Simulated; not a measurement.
# Optical spectrum of In2SeS (model structure), level by level, part 2 of 2

How far do the settings move the optical read-outs of In2SeS (model structure)? The cell was made here by substitution or stacking, whether or not such a phase is known.

DFT, PBE, plane-wave PAW, default files, scalar-relativistic, independent-particle optical response without local fields.

So far. Step 4 (Coarser mesh, 6×6×1): The static polarisability stays at 4.66 Å, the least direct gap stays at 1.59 eV, the onset stays at 1.78 eV and the strongest peak stays at 4.23 eV, in 37 % of the base run's time. Step 5 (Biaxial strain, x -2.0 %, y -2.0 %): The static polarisability goes from 4.66 to 4.62 Å, the least direct gap goes from 1.59 to 1.84 eV, the onset goes from 1.78 to 1.90 eV and the strongest peak goes from 4.23 to 4.71 eV, at about the same cost.

**7. Functional r2SCAN**

r2SCAN is a meta-GGA; through the kinetic-energy density it tends to open gaps somewhat over a GGA.

This step: DFT, r2SCAN, plane-wave PAW, default files, scalar-relativistic, independent-particle optical response without local fields.

input.yaml

```yaml
crystal:
  lattice:
    - [4.0025180062, -2.9e-09, 0.0]
    - [-2.0012590006, 3.4662822739, 0.0]
    - [0.0, 0.0, 33.9498793264]
  atoms:
    - { symbol: In, position: [0.6666666667, 0.3333333333, 0.3494758456] }
    - { symbol: In, position: [0.6666666667, 0.3333333333, 0.2662244151] }
    - { symbol: Se, position: [0.0, 0.0, 0.2273701266] }
    - { symbol: S, position: [0.0, 0.0, 0.3827378343] }
  periodic: [true, true, false]
kpoints:
  mp_grid: { grid: [8, 8, 1] }
scf:
  occupations: { method: fixed }
hamiltonian:
  xc: r2scan
  pseudopotentials: { kind: paw }
output:
  optics:
    e_range: [0, 20]
    de: 0.05
    sigma: 0.1
    nscf_kmesh: { grid: [15, 15, 1] }
    bands: { spectra_wanted_up_to: 20 }
```

Command:

```console
dft run input.yaml --threads 4 --pin off --max-ram 8192MiB --backend cpu --events-out ev --progress --plain --runs-dir out
```

Numbers of over 12 decimals in the logs are rounded to 6 here.

Log:

```text
[...]
Crystal: 4 atoms, lattice volume = 471.016 Å³
Basis set: ecut = 500 eV, 12021 PW (Γ), exchange–correlation on 120×120×1000 points (64 copies of the dense FFT grid, shifted against one another)
Bands: 29, of which v1, the nominal top of the filled ones, is band 24 counted from 1 (23 counted from 0)
[...]
k-points: 10 of 64 (time reversal used)
[...]
SCF 1 converged in 11 iterations: F = -17610.259295 eV  dr2 = 9.89e-12
[...]
SCF converged after 11 iterations
Free energy (F): -17610.259295 eV
[...]
Fermi energy:    -6.428563 eV
[...]
(head of the table of spectra)
# eps_inf(xx yy zz) = 2.483164 2.483164 2.528750
# eps_inf_bands = all
# eps_inf_summed_bands(xx yy zz) = 2.464639 2.464639 2.510075
# eps_inf_completed(xx yy zz) = 2.483164 2.483164 2.528750
# k_sum = mesh_cells
# eps2_relative_error = 0.0010
# eps_inf_relative_error = 0.0043
# f_sum_n_eff(xx yy zz) = 27.707950 27.707950 27.501858 of n_electrons = 48.000000
# f_sum_n_eff_momentum_only(xx yy zz) = 20.476688 20.476688 20.390853
# n_bands = 151
# n_bands_set_by = photon_energy
# valid_up_to_ev = 28.344693
# evaluated_top_ev = 78.700000
# all_electron_strengths = true
# band_completion = completed
# lanczos_steps = 5
# wanted_up_to_ev = 20.000000
# change_inside_cells = 0.0002 (estimated)
```

It took 2.4 min on 4 threads of Intel Xeon 6975P-C (Granite Rapids), shared host; peak memory 3.3 GiB; 9.1 min of CPU time.

Numbers from this step:

```
static polarisability along x                         : 4.007 Å
onset (0.5 % absorbance, or the direct gap if higher) : 2.223 eV
strongest absorbance peak                             : 4.657 eV
peak absorbance                                       : 24.34 %
least direct gap on the mesh                          : 1.979 eV
bands summed                                          : 151
spectra valid up to                                   : 28.34 eV
program's estimate of the k-sum error in Im epsilon   : 0.1 %
electrons in the f-sum                                : 27.71
```

The absorbance of the free sheet has structure finer than the step of the table below, so its rows give means over 1 eV, whole bins alone (the curve runs from 0 to 20 eV). Peaks (eV: height): base run 4.2: 24.3, 6.0: 19.2; functional r2SCAN 3.9: 15.4, 4.7: 24.3, 6.5: 19.3.

The runs together. Table of absorbance of the free sheet by photon energy; means over each step:

| photon energy (eV) | base run (%) | functional r2SCAN (%) |
| --- | --- | --- |
| 1 | 0 | 0 |
| 2 | 0.841 | 0.311 |
| 3 | 6.41 | 3.26 |
| 4 | 19.0 | 13.3 |
| 5 | 16.3 | 20.4 |
| 6 | 15.7 | 13.9 |
| 7 | 13.4 | 17.4 |
| 8 | 8.77 | 10.4 |
| 9 | 7.06 | 7.33 |
| 10 | 6.51 | 7.92 |
| 11 | 4.39 | 5.57 |
| 12 | 2.98 | 4.02 |
| 13 | 2.76 | 2.99 |
| 14 | 3.14 | 3.08 |
| 15 | 2.52 | 3.17 |
| 16 | 2.49 | 2.59 |
| 17 | 2.35 | 2.65 |
| 18 | 2.53 | 2.27 |
| 19 | 3.47 | 2.74 |

The static polarisability goes from 4.66 to 4.01 Å, the least direct gap goes from 1.59 to 1.98 eV, the onset goes from 1.78 to 2.22 eV and the strongest peak goes from 4.23 to 4.66 eV, at 1.7 times the base run's time.

**8. Sum at the mesh points, 13×13×1**

How good is the plain sum over mesh points?

This step: DFT, PBE, plane-wave PAW, default files, scalar-relativistic, independent-particle optical response without local fields.

Changes to input.yaml since step 7:

```diff
@@ -16,3 +16,3 @@
 hamiltonian:
-  xc: r2scan
+  xc: pbe
   pseudopotentials: { kind: paw }
@@ -23,3 +23,4 @@
     sigma: 0.1
-    nscf_kmesh: { grid: [15, 15, 1] }
+    nscf_kmesh: { grid: [13, 13, 1] }
+    kdotp_interpolation: "off"
     bands: { spectra_wanted_up_to: 20 }
```

Log:

```text
[...]
Crystal: 4 atoms, lattice volume = 471.016 Å³
Basis set: ecut = 420 eV, 9293 PW (Γ)
Bands: 29, of which v1, the nominal top of the filled ones, is band 24 counted from 1 (23 counted from 0)
[...]
k-points: 10 of 64 (time reversal used)
[...]
SCF 1 converged in 13 iterations: F = -17568.918061 eV  dr2 = 1.89e-12
[...]
SCF converged after 13 iterations
Free energy (F): -17568.918061 eV
[...]
Fermi energy:    -6.142071 eV
[...]
(head of the table of spectra)
# eps_inf(xx yy zz) = 2.728369 2.728369 2.789046
# eps_inf_bands = all
# eps_inf_summed_bands(xx yy zz) = 2.710079 2.710079 2.770593
# eps_inf_completed(xx yy zz) = 2.728369 2.728369 2.789046
# k_sum = mesh_points (output.optics.kdotp_interpolation: off)
# eps_inf_relative_error = 0.0018
# f_sum_n_eff(xx yy zz) = 27.078949 27.078949 26.885317 of n_electrons = 48.000000
# f_sum_n_eff_momentum_only(xx yy zz) = 21.818819 21.818819 21.728262
# n_bands = 154
# n_bands_set_by = photon_energy
# valid_up_to_ev = 27.694676
# evaluated_top_ev = 77.050000
# all_electron_strengths = true
# band_completion = completed
# lanczos_steps = 5
# wanted_up_to_ev = 20.000000
```

Wall time 41 s (4 threads); peak memory 2.1 GiB.

This step gave:

* static polarisability along x: 4.669 Å
* least direct gap on the mesh: 1.590 eV
* bands summed: 154
* spectra valid up to: 27.69 eV
* electrons in the f-sum: 27.08

The sum runs over mesh points 0.14 Å⁻¹ apart with no interpolation, so peaks are partly noise of the mesh and static values carry its error.

The absorbance of the free sheet has structure finer than the step of the table below, so its rows give means over 1 eV, whole bins alone (the curve runs from 0 to 20 eV). Peaks (eV: height): base run 4.2: 24.3, 6.0: 19.2; sum at the mesh points, 13×13×1 3.6: 17.0, 4.2: 25.7, 4.5: 26.6, 5.3: 16.2, 6.5: 20.9, 7.2: 13.6, 8.1: 12.2.

The runs together. The absorbance of the free sheet by photon energy; means over each step:

| photon energy (eV) | base run (%) | sum at the mesh points, 13×13×1 (%) |
| --- | --- | --- |
| 1 | 0 | 0 |
| 2 | 0.841 | 0.869 |
| 3 | 6.41 | 6.39 |
| 4 | 19.0 | 19.0 |
| 5 | 16.3 | 16.2 |
| 6 | 15.7 | 15.8 |
| 7 | 13.4 | 13.5 |
| 8 | 8.77 | 8.29 |
| 9 | 7.06 | 7.27 |
| 10 | 6.51 | 6.38 |
| 11 | 4.39 | 4.43 |
| 12 | 2.98 | 2.96 |
| 13 | 2.76 | 2.80 |
| 14 | 3.14 | 3.16 |
| 15 | 2.52 | 2.47 |
| 16 | 2.49 | 2.55 |
| 17 | 2.35 | 2.34 |
| 18 | 2.53 | 2.47 |
| 19 | 3.47 | 3.52 |

The static polarisability hardly moves (4.665 to 4.669 Å) and the least direct gap stays at 1.59 eV, in 48 % of the base run's time.

**9. The ladder**

Missteps, static runs and runs along another axis are left out of this table.

Times are for 4 threads of Intel Xeon 6975P-C (Granite Rapids), shared host. The runs compared:

| no. | run | static polarisability along x (Å) | least direct gap on the mesh (eV) | time | memory (GiB) |
| --- | --- | --- | --- | --- | --- |
| 1 | spectrum | 4.665 | 1.590 | 84 s | 2.3 |
| 2 | coarser mesh, 6×6×1 | 4.664 | 1.590 | 31 s | 1.9 |
| 3 | biaxial strain, x -2.0 %, y -2.0 % | 4.616 | 1.836 | 79 s | 2.1 |
| 4 | functional r2SCAN | 4.007 | 1.979 | 2.4 min | 3.3 |
| 5 | sum at the mesh points, 13×13×1 (k not converged) | 4.669 | 1.590 | 41 s | 2.1 |

**10. Summary of results**

```
static polarisability along x                         : 4.66 Å
onset (0.5 % absorbance, or the direct gap if higher) : 1.78 eV
strongest absorbance peak                             : 4.23 eV
peak absorbance                                       : 24.3 %
```

What this shows: The static polarisability, missteps apart, moves most in “functional r2SCAN” (-14 %) and “biaxial strain, x -2.0 %, y -2.0 %” (-1 %). It changes by under 1 % in “sum at the mesh points, 13×13×1” and “coarser mesh, 6×6×1”. In the base run the highest peak of the absorbance is 24.3 % of normally incident light, at 4.23 eV (E ∥ x, up to 20 eV). Across the runs of step 9 the static polarisability along x runs from 4.01 Å (functional r2SCAN) to 4.67 Å (sum at the mesh points, 13×13×1 (k not converged)), while the wall time spans a factor of 4.6. Excitons and phonon-assisted transitions are missing, and so are local fields; PBE gaps are as a rule too small, which pulls the onset down and the polarisability up. In the base run ε includes the program's bounded estimate of what the bands above those summed add. Spin-orbit coupling is left out although heavy atoms are present. In the base run the cell is 33.9 Å high, and the in-plane polarisability is (ε − 1) times that height over 4π; a run in another cell uses its own height.

[Logs are printed without paths, hosts, clocks, repeated set-up lines and the standing remarks that a program may print on its own settings, such as how far it seeks lower states.]

[Hosts, paths, dates, database ids (printed as entryN), source tags and the programs' standing remarks are cut or masked in the printed files.]
